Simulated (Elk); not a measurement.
# Which kernel shows the exciton? All-electron spectra of Li2O (Fm-3m), part 2 of 2

Can a cheap TDDFT kernel stand in for the Bethe-Salpeter equation in Li2O (Fm-3m)?

Elk 11.2.3 (patched build); PBE with a scissors shift, linear response and BSE, all-electron APW+lo. Known limits of the many-body steps: not at the basis limit; coarse k mesh; bindings not settled in the k mesh.

So far. Step 8 (Adiabatic LDA kernel): ε(0) = 2.54, tallest peak 4.63 at 14.99 eV. Step 10 (BSE): ε(0) = 2.80, tallest peak 11.9 at 7.12 eV; lowest state 6.229 eV.

## (11) BSE, triplet (no exchange term)

Level of this step: Bethe-Salpeter equation on PBE with a scissors shift, all-electron APW+lo (Elk).

Input file elk.in:

```
tasks
  185
  186
  187

xctype
  20

rgkmax
  8.5

gmaxvr
  18.0

lmaxapw
  10

lmaxo
  8

nxlo
  2

lorbcnd
  .true.

autolinengy
  .true.

tshift
  .false.

ngridk
  4 4 4

vkloff
  0.05 0.15 0.25

nempty
  10

swidth
  0.00551

scissor
  0.08228

gmaxrf
  2.5

wplot
  330 100 0
  0.0 0.6080

optcomp
  1 1
  2 2
  3 3

nvbse
  4

ncbse
  4

hxbse
  .false.

sppath
  './'

avec
  -0.0000000000 4.3558187173 4.3558187173
  4.3558187173 0.0000000000 4.3558187173
  4.3558187173 4.3558187173 -0.0000000000

atoms
  2
  'Li.in'
  2
  0.2500000000 0.2500000000 0.2500000000
  0.7500000000 0.7500000000 0.7500000000
  'O.in'
  1
  0.0000000000 0.0000000000 0.0000000000
```

Launch:

```sh
$ OMP_NUM_THREADS=4 elk > log
```

Numbers of over 12 decimals in the logs are rounded to 6 here.

What it wrote:

```text
┌─────────────────────────────────┐
│ Elk code version 11.2.3 started │
└─────────────────────────────────┘

Info(readinput): the functional depends on the density's gradient
 muffin-tin radial points multiplied by    2.00000
 (not where nrmtscf is given)

┌────────────────────┐
│ Current task : 185 │
└────────────────────┘

Info(writehmlbse): setting up BSE Hamiltonian matrix
Info(hmldbse): 1 of 64 k-points
Info(hmldbse): 2 of 64 k-points
[... further progress lines ...]

Info(writehmlbse): BSE Hamiltonian matrix written to HMLBSE.OUT

┌────────────────────┐
│ Current task : 186 │
└────────────────────┘
Info(writeevbse): diagonalising the BSE Hamiltonian matrix

Info(writeevbse):
 BSE eigenvectors and eigenvalues written to EVBSE.OUT
 BSE eigenvalues written to EIGVAL_BSE.OUT

┌────────────────────┐
│ Current task : 187 │
└────────────────────┘

Info(dielectric_bse):
 dielectric tensor written to EPSILON_BSE_ij.OUT
 for components
  i = 1, j = 1
  i = 2, j = 2
  i = 3, j = 3

┌──────────────────┐
│ Elk code stopped │
└──────────────────┘
```

Elapsed: 34 s, on 4 threads of Arm Neoverse V1, shared host; peak memory 0.14 GiB.

The lowest triplet lies at 6.050 eV; without spin-orbit coupling triplets are dark, so no spectrum is read.

## (12) BSE, no direct term

Changes to elk.in since step 11:

```diff
@@ -65,3 +65,3 @@
 
-hxbse
+hdbse
   .false.
```

Launch:

```sh
$ OMP_NUM_THREADS=4 elk > log
```

What it wrote:

```text
┌─────────────────────────────────┐
│ Elk code version 11.2.3 started │
└─────────────────────────────────┘

Info(readinput): the functional depends on the density's gradient
 muffin-tin radial points multiplied by    2.00000
 (not where nrmtscf is given)

┌────────────────────┐
│ Current task : 185 │
└────────────────────┘

Info(writehmlbse): setting up BSE Hamiltonian matrix
Info(hmlxbse): 1 of 64 k-points
Info(hmlxbse): 2 of 64 k-points
[... further progress lines ...]

Info(writehmlbse): BSE Hamiltonian matrix written to HMLBSE.OUT

┌────────────────────┐
│ Current task : 186 │
└────────────────────┘
Info(writeevbse): diagonalising the BSE Hamiltonian matrix

Info(writeevbse):
 BSE eigenvectors and eigenvalues written to EVBSE.OUT
 BSE eigenvalues written to EIGVAL_BSE.OUT

┌────────────────────┐
│ Current task : 187 │
└────────────────────┘

Info(dielectric_bse):
 dielectric tensor written to EPSILON_BSE_ij.OUT
 for components
  i = 1, j = 1
  i = 2, j = 2
  i = 3, j = 3

┌──────────────────┐
│ Elk code stopped │
└──────────────────┘
```

Run time: 17 s. Hardware: 4 threads; peak memory 0.16 GiB.

ε(0) = 2.28, tallest peak 5.02 at 15.04 eV; lowest state 7.661 eV.

## (13) BSE, fewer transitions

Changes to elk.in since step 12:

```diff
@@ -60,9 +60,6 @@
 nvbse
-  4
+  3
 
 ncbse
-  4
-
-hdbse
-  .false.
+  3
```

Launch:

```sh
$ OMP_NUM_THREADS=4 elk > log
```

What it wrote:

```text
┌─────────────────────────────────┐
│ Elk code version 11.2.3 started │
└─────────────────────────────────┘

Info(readinput): the functional depends on the density's gradient
 muffin-tin radial points multiplied by    2.00000
 (not where nrmtscf is given)

┌────────────────────┐
│ Current task : 185 │
└────────────────────┘

Info(writehmlbse): setting up BSE Hamiltonian matrix
Info(hmlxbse): 1 of 64 k-points
Info(hmlxbse): 2 of 64 k-points
[... further progress lines ...]

Info(writehmlbse): BSE Hamiltonian matrix written to HMLBSE.OUT

┌────────────────────┐
│ Current task : 186 │
└────────────────────┘
Info(writeevbse): diagonalising the BSE Hamiltonian matrix

Info(writeevbse):
 BSE eigenvectors and eigenvalues written to EVBSE.OUT
 BSE eigenvalues written to EIGVAL_BSE.OUT

┌────────────────────┐
│ Current task : 187 │
└────────────────────┘

Info(dielectric_bse):
 dielectric tensor written to EPSILON_BSE_ij.OUT
 for components
  i = 1, j = 1
  i = 2, j = 2
  i = 3, j = 3

┌──────────────────┐
│ Elk code stopped │
└──────────────────┘
```

It took 35 s on 4 threads; peak memory 0.12 GiB.

ε(0) = 2.58, tallest peak 11.4 at 7.12 eV; lowest state 6.232 eV.

## (14) BSE, beyond Tamm-Dancoff

Changes to elk.in since step 13:

```diff
@@ -60,6 +60,9 @@
 nvbse
-  3
+  4
 
 ncbse
-  3
+  4
+
+bsefull
+  .true.
```

Launch:

```sh
$ OMP_NUM_THREADS=4 elk > log
```

What it wrote:

```text
┌─────────────────────────────────┐
│ Elk code version 11.2.3 started │
└─────────────────────────────────┘

Info(readinput): the functional depends on the density's gradient
 muffin-tin radial points multiplied by    2.00000
 (not where nrmtscf is given)

┌────────────────────┐
│ Current task : 185 │
└────────────────────┘

Info(writehmlbse): setting up BSE Hamiltonian matrix
Info(hmlxbse): 1 of 64 k-points
Info(hmlxbse): 2 of 64 k-points
[... further progress lines ...]

Info(writehmlbse): BSE Hamiltonian matrix written to HMLBSE.OUT

┌────────────────────┐
│ Current task : 186 │
└────────────────────┘
Info(writeevbse): diagonalising the BSE Hamiltonian matrix

Info(writeevbse):
 BSE eigenvectors and eigenvalues written to EVBSE.OUT
 BSE eigenvalues written to EIGVAL_BSE.OUT

┌────────────────────┐
│ Current task : 187 │
└────────────────────┘

Info(dielectric_bse):
 dielectric tensor written to EPSILON_BSE_ij.OUT
 for components
  i = 1, j = 1
  i = 2, j = 2
  i = 3, j = 3

┌──────────────────┐
│ Elk code stopped │
└──────────────────┘
```

It took 1.8 min on 4 threads; peak memory 0.24 GiB.

ε(0) = 2.80, tallest peak 11.8 at 7.12 eV; lowest state 6.226 eV.

## (15) BSE, no conduction bands

Changes to elk.in since step 14:

```diff
@@ -63,6 +63,3 @@
 ncbse
-  4
-
-bsefull
-  .true.
+  0
```

Launch:

```sh
$ OMP_NUM_THREADS=4 elk > log
```

What it wrote:

```text
┌─────────────────────────────────┐
│ Elk code version 11.2.3 started │
└─────────────────────────────────┘

Info(readinput): the functional depends on the density's gradient
 muffin-tin radial points multiplied by    2.00000
 (not where nrmtscf is given)

┌────────────────────┐
│ Current task : 185 │
└────────────────────┘

Error(genidxbse): invalid number of valence or conduction transition states : 4 0
```

Wall time 0.29 s (4 threads); peak memory 0.07 GiB.

The run stopped with an error after 0.29 s.

The program's words: Error(genidxbse): invalid number of valence or conduction transition states : 4 0

The fault put into this input: no conduction bands.

## (16) The spectra together

All on the shifted 4×4×4 mesh, broadened by 0.15 eV. Times are wall times on 4 threads of Arm Neoverse V1, shared host, good to a factor of about two. BSE times leave out the screening step.

| level | ε(0) | tallest peak (eV) | height | lowest state (eV) | binding (eV) | time |
| --- | --- | --- | --- | --- | --- | --- |
| independent particles | 2.64 | 14.89 | 5.63 | - | - | 1.4 s |
| RPA with local fields | 2.48 | 14.99 | 4.18 | - | - | 3.5 s |
| bootstrap kernel | 3.02 | 8.52 | 15.7 | - | - | 3.6 s |
| adiabatic LDA kernel | 2.54 | 14.99 | 4.63 | - | - | 4.2 s |
| BSE | 2.80 | 7.12 | 11.9 | 6.229 | 1.418 | 48 s |
| BSE, triplet (no exchange term) | - | - | - | 6.050 | 1.597 | 34 s |
| BSE, no direct term | 2.28 | 15.04 | 5.02 | 7.661 | -0.014 | 17 s |
| BSE, fewer transitions | 2.58 | 7.12 | 11.4 | 6.232 | 1.415 | 35 s |
| BSE, beyond Tamm-Dancoff | 2.80 | 7.12 | 11.8 | 6.226 | 1.422 | 1.8 min |

## (17) Summary of results

```yaml
pbe_gap: 5.00 eV
tb09_gap: 7.54 eV (loop not fully converged; the shift rests on it)
lowest_exciton_bse: 6.23 eV (not settled in the k mesh)
kernel_nearest_to_bse: bootstrap kernel
```

In words: Judged by the weight under ε₂ up to 1 eV above the direct gap, bootstrap kernel comes nearest to BSE (63 % of it); the others hold 12 % (independent particles), 11 % (adiabatic LDA kernel) and 11 % (RPA with local fields). BSE puts the lowest exciton at 6.23 eV, 1.42 eV under the least direct gap on this mesh; one mesh cell's Coulomb term is 1.42 eV, so the binding is not shown settled. Local fields lower ε(0) from 2.64 to 2.48. BSE gives 2.80 from its narrow window of bands, against 2.28 without the direct term. No kernel puts its tallest peak under the direct gap; smaller peaks under it are not judged by this test. The variant «triplet (no exchange term)» moves the lowest state by −0.179 eV. The variant «no direct term» moves the lowest state by +1.432 eV. The variant «fewer transitions» moves the lowest state by +0.003 eV. The variant «beyond Tamm-Dancoff» moves the lowest state by −0.004 eV. The mesh is coarse, so peak shapes are jagged and only trends between levels carry over. The shifted mesh breaks the symmetry, so axes that should agree can differ.

[Paths, hosts, dates, memory and timing lines, banners, echoed tables and standing remarks are left out of the program output.]

[Logs are printed without paths, hosts, clocks, repeated set-up lines and the standing remarks that a program may print on its own settings, such as how far it seeks lower states.]

[Runs of the session that timed out or met a known fault of the program may be left out.]

[Hosts, paths, dates, database ids (printed as entryN), source tags and the programs' standing remarks are cut or masked in the printed files.]
